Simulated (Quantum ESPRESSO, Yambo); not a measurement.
# PbI2 (P-3m1): G0W0 with Yambo, start to end, part 2 of 3

Aim: the G0W0 gap of PbI2 (P-3m1) on PBE, step by step.

Quantum ESPRESSO 7.5 and Yambo 5.3.0; PBE and many-body steps on it, plane waves. Known limits of the many-body steps: not at the basis limit; no spin-orbit coupling; coarse k mesh.

So far. Step 2 (Ground state): The gap is direct, at (0.000, 0.000, -0.500). Step 3 (Bands along the symmetry lines): The gap is 2.224 eV, as in the run before at this level.

## (4) Empty states on the mesh, 3×3×2 mesh, 220 bands

Level of this step: DFT, PBE, plane waves, norm-conserving pseudopotentials (Quantum ESPRESSO).

The sums over transitions need many empty states on a uniform mesh; this step solves for them.

File pw.in:

```
&control
  calculation = 'nscf'
  prefix = 'x'
  outdir = 'o'
  pseudo_dir = 'pseudo'
/
&system
  ibrav = 0
  nat = 3
  ntyp = 2
  ecutwfc = 76.0
  nbnd = 220
  force_symmorphic = .true.
/
&electrons
  conv_thr = 1e-9
  electron_maxstep = 80
  diago_full_acc = .true.
  diago_thr_init = 5e-6
/
ATOMIC_SPECIES
  Pb 207.2 Pb.upf
  I 126.9 I.upf
CELL_PARAMETERS angstrom
  4.5550000000 0.0000000000 0.0000000000
  -2.2775000000 3.9447457142 0.0000000000
  0.0000000000 0.0000000000 6.9770000000
ATOMIC_POSITIONS crystal
  Pb 0.0000000000 0.0000000000 0.0000000000
  I 0.3333333333 0.6666666667 0.2650000000
  I 0.6666666667 0.3333333333 0.7350000000
K_POINTS automatic
  3 3 2 0 0 0
```

Command:

```bash
> OMP_NUM_THREADS=1 mpirun -n 4 pw.x -nk 4 -in pw.in > pw.out
```

The log of the run:

```text
[banner, memory and clock lines left out]
Program PWSCF v.7.5 starts

     Atomic positions and unit cell read from directory:
     o/x.save/

     Message from routine setup:
     using ibrav=0 with symmetry is DISCOURAGED, use correct ibrav instead

     G-vector sticks info

     bravais-lattice index     =            0
     lattice parameter (alat)  =       8.6077  a.u.
     unit-cell volume          =     846.0046 (a.u.)^3
     number of atoms/cell      =            3
     number of atomic types    =            2
     number of electrons       =        72.00
     number of Kohn-Sham states=          220
     kinetic-energy cutoff     =      76.0000  Ry
     charge density cutoff     =     304.0000  Ry
     Exchange-correlation= PBE
                           (   1   4   3   4   0   0   0)

     celldm(1)=   8.607702  celldm(2)=   0.000000  celldm(3)=   0.000000
     celldm(4)=   0.000000  celldm(5)=   0.000000  celldm(6)=   0.000000

     crystal axes: (cart. coord. in units of alat)
               a(1) = (   1.000000   0.000000   0.000000 )
               a(2) = (  -0.500000   0.866025   0.000000 )
               a(3) = (   0.000000   0.000000   1.531723 )

     reciprocal axes: (cart. coord. in units 2 pi/alat)
               b(1) = (  1.000000  0.577350 -0.000000 )
               b(2) = (  0.000000  1.154701  0.000000 )
               b(3) = (  0.000000 -0.000000  0.652859 )
     Pseudo is Norm-conserving + core correction, Zval = 22.0
     Generated using ONCVPSP code by D. R. Hamann
     Using radial grid of 1692 points,  7 beta functions with:
     Pseudo is Norm-conserving + core correction, Zval = 25.0
     Generated using ONCVPSP code by D. R. Hamann
     Using radial grid of 1188 points,  8 beta functions with:
     Pb               22.00   207.20000     Pb( 1.00)
     I                25.00   126.90000     I ( 1.00)

     12 Sym. Ops., with inversion, found

   Cartesian axes

     site n.     atom                  positions (alat units)
         1        Pb     tau(   1) = (   0.0000000   0.0000000   0.0000000  )
         2        I      tau(   2) = (  -0.0000000   0.5773503   0.4059067  )
         3        I      tau(   3) = (   0.5000000   0.2886751   1.1258167  )

     number of k points=     6
                       cart. coord. in units 2pi/alat
        k(    1) = (   0.0000000   0.0000000   0.0000000), wk =   0.1111111
        k(    2) = (   0.0000000   0.0000000  -0.3264297), wk =   0.1111111
        k(    3) = (   0.0000000   0.3849002   0.0000000), wk =   0.6666667
        k(    4) = (   0.0000000   0.3849002  -0.3264297), wk =   0.6666667
        k(    5) = (   0.3333333   0.5773503   0.0000000), wk =   0.2222222
        k(    6) = (   0.3333333   0.5773503  -0.3264297), wk =   0.2222222

     Dense  grid:    75703 G-vectors     FFT dimensions: (  48,  48,  75)

     The potential is recalculated from file :
     o/x.save/charge-density

     Starting wfcs are   39 randomized atomic wfcs +  181 random wfcs

     Band Structure Calculation

     End of band structure calculation

          k = 0.0000 0.0000 0.0000 (  9463 PWs)   bands (ev):

  -168.0786-168.0785-132.5121-114.9381-114.9380-114.9363-114.9363-114.9362
  -114.9362 -74.2017 -74.1993 -74.1993 -37.3416 -37.3416 -37.3338 -37.3299
   -37.3299 -37.3241 -37.3241 -37.3240 -37.3240 -37.3223  -9.6075  -9.6075
    -9.5930  -9.5851  -9.5851  -5.7207  -4.9765  -0.3858   5.3592   5.4891
[...]
[... 16 further rows ...]
[...]
73.9217  73.9217  74.4956  74.5319

          k = 0.0000 0.0000-0.3264 (  9468 PWs)   bands (ev):

  -168.0786-168.0785-132.5121-114.9381-114.9380-114.9363-114.9363-114.9362
[...]
[... 16 further rows ...]
[...]
73.9301  73.9301  74.7479  74.7686

          k = 0.0000 0.3849 0.0000 (  9457 PWs)   bands (ev):

  -168.0785-168.0785-132.5121-114.9381-114.9380-114.9363-114.9362-114.9362
[...]
29.2808  29.4174  29.4352  29.9877  30.5339  30.7154  30.8753  31.9402
     [... 16 further rows ...]
    71.6151  71.6976  71.8614  72.1528  72.6627  72.7501  72.8052  72.9592
    73.4073  73.6173  74.0528  74.2945

          k = 0.0000 0.3849-0.3264 (  9472 PWs)   bands (ev):

     [... further k-points ...]

     highest occupied, lowest unoccupied level (ev):     6.5136    8.7378

     XML data file, pseudopotentials, collected wavefunctions
```

The job ended after 50 s (4 MPI ranks of Arm Neoverse V2, shared host; peak memory 0.96 GiB; 3.3 min of CPU time).

This step gave:

```
gap                                                           : 2.224 eV
k of the valence top                                          : 0, 0, -0.5
k of the conduction bottom                                    : 0, 0, -0.5
least direct gap                                              : 2.224 eV
k points computed                                             : 6
lowest point of the top converged band, above the valence top : 67.0337 eV
```

On this mesh the gap is 2.224 eV.

## (5) Conversion and set-up

This step: Yambo 5.3.0; conversion and set-up on PBE, plane waves, norm-conserving pseudopotentials.

The states are converted to the many-body program's format and the q mesh is built.

Command:

```bash
> (cd o/x.save; p2y > p2y.log; mv SAVE ../..); yambo > setup.log
```

The log of the run:

```text
 Yambo, version 5.3.0

 [02] CORE Variables Setup
 =========================

  [02.01] Unit cells
  ==================

  Cell kind             :  HCP
  Atoms in the cell     :  Pb  I
  number of Pb atoms    :  1
  number of I  atoms    :  2

  List of atomic masses
  Mass of Pb    :  207.2000
  Mass of I     :  126.9000

  List of atomic coordinates    : [cc]
  Pb1       :  0.000000  0.000000  0.000000  order 1
  I1       : -0.43039E-09   4.9697       3.4939      order 2
  I2       :  4.303851  2.484830  9.690695  order 3

  Alat factors          :   8.60770   7.45449  13.18462 [a.u.]
  Direct lattice volume :  846.0046 [a.u.]
  Direct lattice vectors:  A[ 1 ]  A[ 2 ]  A[ 3 ]
   A[ 1 ]:  1.000000  0.000000  0.000000  [iru]
   8.607702  0.000000  0.000000  [cc]
   A[ 2 ]: -0.500000  1.000000  0.000000  [iru]
  -4.303851  7.454489  0.000000  [cc]
   A[ 3 ]:  0.000000  0.000000  1.000000  [iru]
    0.00000   0.00000  13.18462  [cc]

  Recip. lattice volume :  0.293202 [a.u.]
  Recip. lattice vectors:  B[ 1 ]  B[ 2 ]  B[ 3 ]
   B[ 1 ]:  1.000000  0.500000  0.000000  [iku]
   0.729949  0.421436 -0.000000  [cc]
   B[ 2 ]:  0.000000  1.000000  0.000000  [iku]
   0.000000  0.842873  0.000000  [cc]
   B[ 3 ]:  0.000000  0.000000  1.000000  [iku]
   0.000000 -0.000000  0.476554  [cc]

  [02.02] Symmetries
  ==================

  Inversion symmetry    : yes
  Spatial inversion     : yes
  Inversion index       :   7
  K-space Time-reversal : no
  Magnetic symmetries   : no
  Group table correct   : yes
  Symmetries units      :  [cc]

   [S  1]:   1.0000       0.0000       0.0000      0.80130E-17   1.0000       0.0000       0.0000       0.0000       1.0000
   [S  2]:   1.0000       0.0000       0.0000      0.80130E-17  -1.0000       0.0000       0.0000       0.0000      -1.0000
   [S  3]: -0.500000  0.866025  0.000000 -0.866025 -0.500000  0.000000  0.000000  0.000000  1.000000
[...]
[S 11]:  0.500000  0.866025  0.000000  0.866025 -0.500000  0.000000  0.000000  0.000000  1.000000
   [S 12]:  0.500000 -0.866025  0.000000 -0.866025 -0.500000  0.000000  0.000000  0.000000  1.000000

  [02.03] Reciprocal space
  ========================

  nG shells         :   3342
  nG charge         :   75703
  nG WFs            :  11281
  nC WFs            :   9492
  G-vecs. in first 80 shells:  [ Number ]
     1    3    9   11   23   35   37   43   55
    67   73   85   97   99  111  123  135  147
   159  183  185  197  221  233  239  251  263
[...]
953   965   977  1001  1013  1037  1049  1073
  ...
  Shell energy in first 80 shells:  [ mHa ]
[...]
6434.65      6574.39      6629.70      6705.44      6749.13      6862.68      6984.91      7101.40      7203.33
    7267.32      7284.82      7456.62      7459.56      7500.31      7573.11      7622.54      7771.09      7913.77
[...]
K_min[ 3 ] :  0.333333 -0.333333  0.000000 [rlu]
  Grid dimensions      :  2  3  3
  K lattice UC volume  :  0.016289 [a.u.]

  IBZ K-points                                      :   6
  BZ  K-points                                      :  18

  K/Q-points units:
  rlu = crystal or reduced units; cc = cartesian coordinates; iku = interal k-units

  K [1]          [rlu]:  0.000000  0.000000  0.000000
         WF components:   9463
  K [2]          [rlu]:  0.000000  0.000000 -0.500000
         WF components:   9468
  K [3]          [rlu]:  0.000000  0.333333  0.000000
         WF components:   9457
  K [4]          [rlu]:  0.000000  0.333333 -0.500000
         WF components:   9472
  K [5]          [rlu]:  0.333333  0.333333  0.000000
         WF components:   9492
  K [6]          [rlu]:  0.333333  0.333333 -0.500000
         WF components:   9432

  [02.05] Energies & Occupations
  ==============================

  [X] === General ===
  [X] Electronic Temperature                        :  0.000000  0.000000 [eV K]
  [X] Bosonic    Temperature                        :  0.000000  0.000000 [eV K]
  [X] Finite Temperature mode                       : no
  [X] El. density                                   :  0.57432E+24 [cm-3]
  [X] Fermi Level                                   :  6.513593 [eV]

  [X] === Gaps and Widths ===
  [X] Conduction Band Min                           :  2.224238 [eV]
  [X] Valence Band Max                              :  0.000000 [eV]
  [X] Filled Bands                                  :   36
  [X] Empty Bands                                   :   37  220
  [X] Direct Gap                                    :  2.224238 [eV]
  [X] Direct Gap localized at k                     :  2
  [X] Indirect Gap                                  :  2.224238 [eV]
  [X] Indirect Gap between kpts                     :  2  2
  [X] Last valence band width                       :  0.712470 [eV]
  [X] 1st conduction band width                     :  2.091030 [eV]

  E @ K [1]:  [eV]
  -174.5921 -174.5921 -139.0257 -121.4517 -121.4516 -121.4498 -121.4498 -121.4498
[...]
occ @ K [1]
[...]
E @ K [2]:  [eV]
[...]
occ @ K [2]
[...]
E @ K [3]:  [eV]
[...]
occ @ K [3]
[...]
E @ K [4]:  [eV]
[...]
occ @ K [4]
[...]
E @ K [5]:  [eV]
[...]
occ @ K [5]
[...]
E @ K [6]:  [eV]
[...]
occ @ K [6]
[...]
0.000000  0.000000  0.000000  0.000000  0.000000  0.000000  0.000000  0.000000
   0.000000  0.000000  0.000000  0.000000  0.000000  0.000000  0.000000  0.000000

 [03] Transferred momenta grid and indexing
 ==========================================

 IBZ Q-points                                      :   6
 BZ  Q-points                                      :  18

 K/Q-points units:
 rlu = crystal or reduced units; cc = cartesian coordinates; iku = interal k-units

 Q [1]          [rlu]:  0.000000  0.000000  0.000000
 Q [2]          [rlu]:  0.000000  0.000000 -0.500000
 Q [3]          [rlu]:  0.30842E-17  0.33333       0.0000
 Q [4]          [rlu]:  0.30842E-17  0.33333     -0.50000
 Q [5]          [rlu]:  0.333333  0.333333  0.000000
 Q [6]          [rlu]:  0.333333  0.333333 -0.500000

  [03.01] X indexes
  =================

   [03.01.01] Sigma indexes
   ========================

 [06] Game Over & Game summary
```

Hardware: 1 MPI rank.

(Part 2 of 3 ends here.)

[Paths, hosts, dates, memory and timing lines, banners, echoed tables and standing remarks are left out of the program output.]

[Logs are printed without paths, hosts, clocks, repeated set-up lines and the standing remarks that a program may print on its own settings, such as how far it seeks lower states.]

[Runs of the session that timed out or met a known fault of the program may be left out.]

[Hosts, paths, dates, database ids (printed as entryN), source tags and the programs' standing remarks are cut or masked in the printed files.]
